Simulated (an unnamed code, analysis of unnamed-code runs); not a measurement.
# Migration in MgIn2S4 (Fd-3m): V_S hop (3.6 Å), charge 0, part 2 of 3

Aim: the barrier of one jump in MgIn2S4 (Fd-3m) at charge 0: V_S hop (3.6 Å). The model is a cell of 56 host atoms with 1 S taken out; S is the atom that moves.

unnamed code; plane-wave PAW DFT, PBEsol; nudged elastic band between two relaxed defect structures.

So far: The structure; Relaxation of the start point, charge 0; Relaxation of the end point, charge 0.

### Step 4. Nudged elastic band, charge 0

5 movable images are laid between the ends on a pair-potential path, which keeps atoms from colliding in the first guess. Each image feels the true force across the path and a spring force along it. The highest image is set to climb to the top of the path.

This step: plane-wave PAW DFT, PBEsol; nudged elastic band between two relaxed defect structures.

q0.neb/input.yaml

```yaml
crystal:
  lattice:
    - [10.75817517, 0.0, 0.0]
    - [0.0, 10.75817517, 0.0]
    - [0.0, 0.0, 10.75817517]
  atoms:
    - { symbol: Mg, position: [-0.00221532, -0.00118437, 0.49585397] }
    - { symbol: Mg, position: [-0.00181556, 0.50362151, 0.00161233] }
    - { symbol: Mg, position: [0.49915481, -0.00266895, 0.00256649] }
    - { symbol: Mg, position: [0.50846577, 0.50267982, 0.49727036] }
    - { symbol: Mg, position: [0.24914758, 0.25075515, 0.74892273] }
    - { symbol: Mg, position: [0.25843054, 0.74575667, 0.25318082] }
    - { symbol: Mg, position: [0.7575644, 0.25234092, 0.24684836] }
    - { symbol: Mg, position: [0.75805016, 0.75279836, 0.74706281] }
    - { symbol: In, position: [0.12735263, 0.12485058, 0.12705241] }
    - { symbol: In, position: [0.12323525, 0.63040689, 0.60915389] }
    - { symbol: In, position: [0.62746564, 0.12574277, 0.62835567] }
    - { symbol: In, position: [0.63368376, 0.62847952, 0.09665247] }
    - { symbol: In, position: [0.37836494, 0.37608387, 0.12622601] }
    - { symbol: In, position: [0.3779087, 0.87396323, 0.62407475] }
    - { symbol: In, position: [0.88137774, 0.37240845, 0.6274582] }
    - { symbol: In, position: [0.88481773, 0.86462045, 0.13587965] }
    - { symbol: In, position: [0.37198937, 0.12956269, 0.37816176] }
    - { symbol: In, position: [0.37107247, 0.62168004, 0.87014944] }
    - { symbol: In, position: [0.87744629, 0.12059608, 0.87955574] }
    - { symbol: In, position: [0.77016482, 0.60387357, 0.39546849] }
    - { symbol: In, position: [0.12371854, 0.38992081, 0.3698694] }
    - { symbol: In, position: [0.12684613, 0.87303406, 0.87528095] }
    - { symbol: In, position: [0.62723204, 0.37152592, 0.87420691] }
    - { symbol: In, position: [0.63281117, 0.90081887, 0.37244366] }
    - { symbol: S, position: [0.38494524, 0.11731066, 0.61941218] }
    - { symbol: S, position: [0.39351139, 0.61827232, 0.1166558] }
    - { symbol: S, position: [0.88525673, 0.1105334, 0.12190432] }
    - { symbol: S, position: [0.88082159, 0.61444535, 0.61750636] }
    - { symbol: S, position: [0.37048358, 0.37246778, 0.36798193] }
    - { symbol: S, position: [0.36989976, 0.86513459, 0.86712161] }
    - { symbol: S, position: [0.8694239, 0.36413529, 0.87104607] }
    - { symbol: S, position: [0.86271954, 0.85534946, 0.37495791] }
    - { symbol: S, position: [0.37025245, 0.13300195, 0.13482258] }
    - { symbol: S, position: [0.3701827, 0.63210851, 0.62697976] }
    - { symbol: S, position: [0.86935435, 0.1292087, 0.63595284] }
    - { symbol: S, position: [0.86334516, 0.62534504, 0.1449745] }
    - { symbol: S, position: [0.12030086, 0.1161718, 0.88394028] }
    - { symbol: S, position: [0.11474607, 0.62449221, 0.37445397] }
    - { symbol: S, position: [0.61729682, 0.13272668, 0.383483] }
    - { symbol: S, position: [0.61657116, 0.61650153, 0.86574954] }
    - { symbol: S, position: [0.38452916, 0.38056527, 0.88238741] }
    - { symbol: S, position: [0.3928248, 0.88274358, 0.38114876] }
    - { symbol: S, position: [0.88089986, 0.38202673, 0.38456373] }
    - { symbol: S, position: [0.88482582, 0.87827663, 0.88947646] }
    - { symbol: S, position: [0.13492906, 0.36867024, 0.12907026] }
    - { symbol: S, position: [0.13443792, 0.87068212, 0.63061361] }
    - { symbol: S, position: [0.63546845, 0.36723419, 0.63239084] }
    - { symbol: S, position: [0.63563085, 0.86477793, 0.13493457] }
    - { symbol: S, position: [0.13172779, 0.13857632, 0.36896909] }
    - { symbol: S, position: [0.1310626, 0.63145287, 0.86165427] }
    - { symbol: S, position: [0.633847, 0.12914825, 0.87099251] }
    - { symbol: S, position: [0.12113821, 0.38561382, 0.61501979] }
    - { symbol: S, position: [0.12469049, 0.88066767, 0.12023544] }
    - { symbol: S, position: [0.62134126, 0.3864566, 0.11791886] }
    - { symbol: S, position: [0.62086157, 0.88274739, 0.61478658] }
basis:
  ecutwfc: 420
  xc_grid: 2
hamiltonian:
  xc: pbesol
kpoints:
  mp_grid: { grid: [1, 1, 1], shift: [0.25, 0.25, 0.25] }
scf:
  occupations: { method: fixed }
  max_iter: 150
output:
  forces: true
neb:
  images: 5
  f_tol: 0.04
  climbing: true
  initial_path: idpp
  max_iterations: 45
  order_check: false
  final_atoms:
    - { symbol: Mg, position: [0.00109299, -0.00020914, 0.49506645] }
    - { symbol: Mg, position: [-0.0013126, 0.50278187, 0.00410147] }
[... 1 atom line left out ...]
    - { symbol: Mg, position: [0.50532954, 0.50404727, 0.50200139] }
[... 3 atom lines left out ...]
    - { symbol: Mg, position: [0.75619626, 0.75486811, 0.74353764] }
[... 3 atom lines left out ...]
    - { symbol: In, position: [0.63782518, 0.63642858, 0.11708976] }
[... 3 atom lines left out ...]
    - { symbol: In, position: [0.89747444, 0.89612184, 0.23197879] }
[... 3 atom lines left out ...]
    - { symbol: In, position: [0.8749079, 0.60036099, 0.3687203] }
[... 3 atom lines left out ...]
    - { symbol: In, position: [0.60173941, 0.87353407, 0.36884576] }
[... 3 atom lines left out ...]
    - { symbol: S, position: [0.88384488, 0.61810282, 0.60884219] }
[... 3 atom lines left out ...]
    - { symbol: S, position: [0.63762744, 0.63624625, 0.36557844] }
[... 3 atom lines left out ...]
    - { symbol: S, position: [0.8768535, 0.64562799, 0.13885639] }
[... 11 atom lines left out ...]
    - { symbol: S, position: [0.64698209, 0.87548047, 0.13895053] }
[... 6 atom lines left out ...]
    - { symbol: S, position: [0.61937896, 0.88252889, 0.60896913] }
```

The run is started by

```sh
$ dft run input.yaml --threads 32 --pin off --max-ram 84787MiB --backend cuda --events-out ev --progress --plain --runs-dir out --max-vram 78GiB
```

Numbers of over 12 decimals in the logs are rounded to 6 here.

The log of the run:

```text
[...]
Warning: neb: disabling space-group detection — the band's intermediate images generally break the endpoint symmetry, so the full k-mesh is solved, and no spatial operation symmetrises the density, except that a semilocal band can use its path's symmetry [...]
[...]
parallel-image band execution: 3 concurrent image workers
NEB image 0
[...]
Crystal: 55 atoms, lattice volume = 1245.133 Å³
Basis set: ecut = 420 eV, 24303 PW (Γ), exchange–correlation on 144×144×144 points (8 copies of the dense FFT grid, shifted against one another)
Bands: 292, of which v1, the nominal top of the filled ones, is band 237 counted from 1 (236 counted from 0)
Symmetry: 1 space group operations
k-points: 1
[...]
SCF iter   1: F=—  HF=-131179.438805 eV  |F-HF|=—  |Δ(HF+E_count)|=         —  Δρ=5.03e-3  dr2=4.57e-1  ethr=1.77e-3  ⟨swp⟩=5.0  Hψ=828  notcnv=0  defer=51
[...]
SCF iter   2: F=—  HF=-131179.318790 eV  |F-HF|=—  |Δ(HF+E_count)|=   1.20e-1  Δρ=1.98e-3  dr2=6.51e-2  ethr=9.65e-5  ⟨swp⟩=2.0  Hψ=398  notcnv=0  defer=53
[...]
SCF iter   9: F=-131179.305135 eV  HF=-131179.305135 eV  |F-HF|=2.50e-9  |Δ(HF+E_count)|=   4.06e-8  Δρ=5.71e-7  dr2=7.54e-9  ethr=2.11e-11  ⟨swp⟩=4.0  Hψ=665  notcnv=0
SCF 1 converged in 9 iterations: F = -131179.305135 eV  dr2 = 7.54e-9
[...]
NSCF: frozen V_eff on 1 k-points
NEB image 6
[...]
SCF 2 converged in 9 iterations: F = -131179.301399 eV  dr2 = 6.86e-9
[...]
NEB end point (image 0): max|allowed force component| = 9.222e-3 eV/Å (the criterion of neb.relax_end_points is 1.000e-2)
NEB end point (image 6): max|allowed force component| = 1.606e-2 eV/Å (the criterion of neb.relax_end_points is 1.000e-2)
NEB image 1
[...]
SCF 3 converged in 9 iterations: F = -131178.430720 eV  dr2 = 9.31e-9
[...]
SCF 8 converged in 9 iterations: F = -131178.814997 eV  dr2 = 1.59e-8
[...]
SCF 13 converged in 8 iterations: F = -131178.859820 eV  dr2 = 3.42e-8
[...]
SCF 18 converged in 8 iterations: F = -131178.856130 eV  dr2 = 1.18e-8
[...]
SCF 23 converged in 8 iterations: F = -131178.786755 eV  dr2 = 2.75e-8
[...]
SCF 28 converged in 8 iterations: F = -131178.731982 eV  dr2 = 5.77e-8
[...]
SCF 33 converged in 8 iterations: F = -131178.665795 eV  dr2 = 8.29e-8
[...]
SCF 38 converged in 8 iterations: F = -131178.654039 eV  dr2 = 2.96e-8
[...]
SCF 43 converged in 8 iterations: F = -131178.679617 eV  dr2 = 1.70e-8
[...]
SCF 48 converged in 7 iterations: F = -131178.689276 eV  dr2 = 7.41e-8
[...]
SCF 53 converged in 8 iterations: F = -131178.702492 eV  dr2 = 3.35e-8
[...]
SCF 58 converged in 9 iterations: F = -131178.785116 eV  dr2 = 2.19e-8
[...]
SCF 63 converged in 9 iterations: F = -131178.896189 eV  dr2 = 2.85e-8
[...]
SCF 68 converged in 9 iterations: F = -131179.015902 eV  dr2 = 2.71e-8
[...]
SCF 73 converged in 9 iterations: F = -131179.095177 eV  dr2 = 2.19e-8
[...]
SCF 78 converged in 8 iterations: F = -131179.116608 eV  dr2 = 6.31e-8
[...]
SCF 83 converged in 7 iterations: F = -131179.119953 eV  dr2 = 9.35e-8
[...]
SCF 88 converged in 6 iterations: F = -131179.121761 eV  dr2 = 3.38e-8
[...]
SCF 93 converged in 7 iterations: F = -131179.123683 eV  dr2 = 2.67e-8
[...]
SCF 98 converged in 5 iterations: F = -131179.124027 eV  dr2 = 8.01e-8
[...]
SCF 103 converged in 5 iterations: F = -131179.123944 eV  dr2 = 2.47e-8
[...]
SCF converged after 5 iterations
[...]
6    9.2997      0.003737                                 —
  climbing-image geometry (image 3):
  cell:  # Å, volume = 1245.1333 Å³
    - [10.75817517, 0.0, 0.0]
    - [0.0, 10.75817517, 0.0]
    - [0.0, 0.0, 10.75817517]
  atoms:
    - { symbol: Mg, position: [-0.020750, -0.021599, 0.479442] }
    - { symbol: Mg, position: [-0.004872, 0.499765, 0.000148] }
    - { symbol: Mg, position: [0.500595, -0.005718, 0.000137] }
    - { symbol: Mg, position: [0.409350, 0.408451, 0.589632] }
    - { symbol: Mg, position: [0.241723, 0.240871, 0.765605] }
    - { symbol: Mg, position: [0.257286, 0.749816, 0.238968] }
    - { symbol: Mg, position: [0.750676, 0.256417, 0.238954] }
    - { symbol: Mg, position: [0.755728, 0.754891, 0.708767] }
    - { symbol: In, position: [0.128341, 0.127488, 0.116846] }
    - { symbol: In, position: [0.136028, 0.621464, 0.628137] }
    - { symbol: In, position: [0.622327, 0.135172, 0.628152] }
    - { symbol: In, position: [0.646258, 0.645403, 0.086029] }
    - { symbol: In, position: [0.384284, 0.383422, 0.115979] }
    - { symbol: In, position: [0.359868, 0.891383, 0.628150] }
    - { symbol: In, position: [0.892281, 0.358998, 0.628171] }
    - { symbol: In, position: [0.906929, 0.905989, 0.219996] }
    - { symbol: In, position: [0.370551, 0.133001, 0.365712] }
    - { symbol: In, position: [0.378771, 0.634637, 0.867963] }
    - { symbol: In, position: [0.864580, 0.103761, 0.874579] }
    - { symbol: In, position: [0.898203, 0.607177, 0.371536] }
    - { symbol: In, position: [0.133858, 0.369735, 0.365685] }
    - { symbol: In, position: [0.104634, 0.863733, 0.874543] }
    - { symbol: In, position: [0.635496, 0.377928, 0.867957] }
    - { symbol: In, position: [0.608069, 0.897404, 0.371451] }
    - { symbol: S, position: [0.377569, 0.142118, 0.611932] }
    - { symbol: S, position: [0.401864, 0.624669, 0.112116] }
    - { symbol: S, position: [0.884885, 0.127289, 0.112182] }
    - { symbol: S, position: [0.903996, 0.591558, 0.631666] }
    - { symbol: S, position: [0.373358, 0.372508, 0.362761] }
    - { symbol: S, position: [0.354894, 0.874096, 0.867534] }
    - { symbol: S, position: [0.874954, 0.354042, 0.867546] }
    - { symbol: S, position: [0.775445, 0.774622, 0.467197] }
    - { symbol: S, position: [0.372326, 0.140641, 0.124041] }
    - { symbol: S, position: [0.372364, 0.634960, 0.627367] }
    - { symbol: S, position: [0.866583, 0.123099, 0.625333] }
    - { symbol: S, position: [0.875202, 0.641867, 0.138939] }
    - { symbol: S, position: [0.108321, 0.107469, 0.879411] }
    - { symbol: S, position: [0.130887, 0.616542, 0.379142] }
    - { symbol: S, position: [0.617383, 0.130063, 0.379148] }
    - { symbol: S, position: [0.623845, 0.622997, 0.856864] }
    - { symbol: S, position: [0.388047, 0.387191, 0.866651] }
    - { symbol: S, position: [0.375447, 0.888123, 0.381986] }
    - { symbol: S, position: [0.888981, 0.374560, 0.381985] }
    - { symbol: S, position: [0.870100, 0.869224, 0.871691] }
    - { symbol: S, position: [0.141495, 0.371475, 0.124023] }
    - { symbol: S, position: [0.123958, 0.865728, 0.625308] }
    - { symbol: S, position: [0.635855, 0.371505, 0.627367] }
    - { symbol: S, position: [0.642731, 0.874360, 0.138887] }
    - { symbol: S, position: [0.128628, 0.127787, 0.361487] }
    - { symbol: S, position: [0.137522, 0.626228, 0.872020] }
    - { symbol: S, position: [0.627087, 0.136681, 0.872035] }
    - { symbol: S, position: [0.142964, 0.376707, 0.611924] }
    - { symbol: S, position: [0.128194, 0.884024, 0.112159] }
    - { symbol: S, position: [0.625529, 0.401009, 0.112115] }
    - { symbol: S, position: [0.592404, 0.903162, 0.631682] }
```

The job ended after 32 s (1 × NVIDIA GB200 with 32 threads of Arm Neoverse V2, shared host; peak memory 2 GiB).

The path, image by image:

```csv
image,path (Å),energy (eV),"S32: x, y, z (Å)"
0,0.000,0.0000,"9.281, 9.202, 4.034"
1,1.709,0.1812,"9.340, 9.295, 4.027"
2,3.417,0.8437,"9.075, 9.068, 4.271"
3,5.126,1.6688,"8.342, 8.334, 5.026"
4,6.517,1.4294,"7.455, 7.444, 4.821"
5,7.909,0.6731,"6.975, 6.964, 4.025"
6,9.300,0.0037,"6.860, 6.845, 3.933"
```

Numbers from this step:

| Item | Value |
| --- | --- |
| free energy | -131177.6363 eV |
| barrier forward | 1.669 eV |
| barrier backward | 1.665 eV |
| end less start | 0.003737 eV |
| hop length | 3.381 Å |

Track of the atom that was set to move:

```csv
image,x (Å),y (Å),z (Å),nearest neighbour,distance (Å)
0,9.281,9.202,4.034,Mg,2.487
1,9.34,9.295,4.027,Mg,2.438
2,9.075,9.068,4.271,Mg,2.495
3,8.342,8.334,5.026,In,2.459
4,7.455,7.444,4.821,In,2.435
5,6.975,6.964,4.025,In,2.513
6,6.86,6.845,3.933,Mg,2.49
```

The band met its tolerance of 0.04 eV/Å after 21 iterations, with image 3 on top (the start counts as 0). S32, which moves farthest between the ends, has 1 Mg at 2.49 Å and 2 In at 2.52 to 2.58 Å nearest at the start and 2 In at 2.46 Å and 1 Mg at 2.62 Å at the top. In at least one step between neighbouring images a covalent bond changes partner or an atom goes far. The images sample such a step coarsely, so the top may lie higher.

[end of part 2 of 3]

[Logs are printed without paths, hosts, clocks, repeated set-up lines and the standing remarks that a program may print on its own settings, such as how far it seeks lower states.]

[Hosts, paths, dates, database ids (printed as entryN), source tags and the programs' standing remarks are cut or masked in the printed files.]
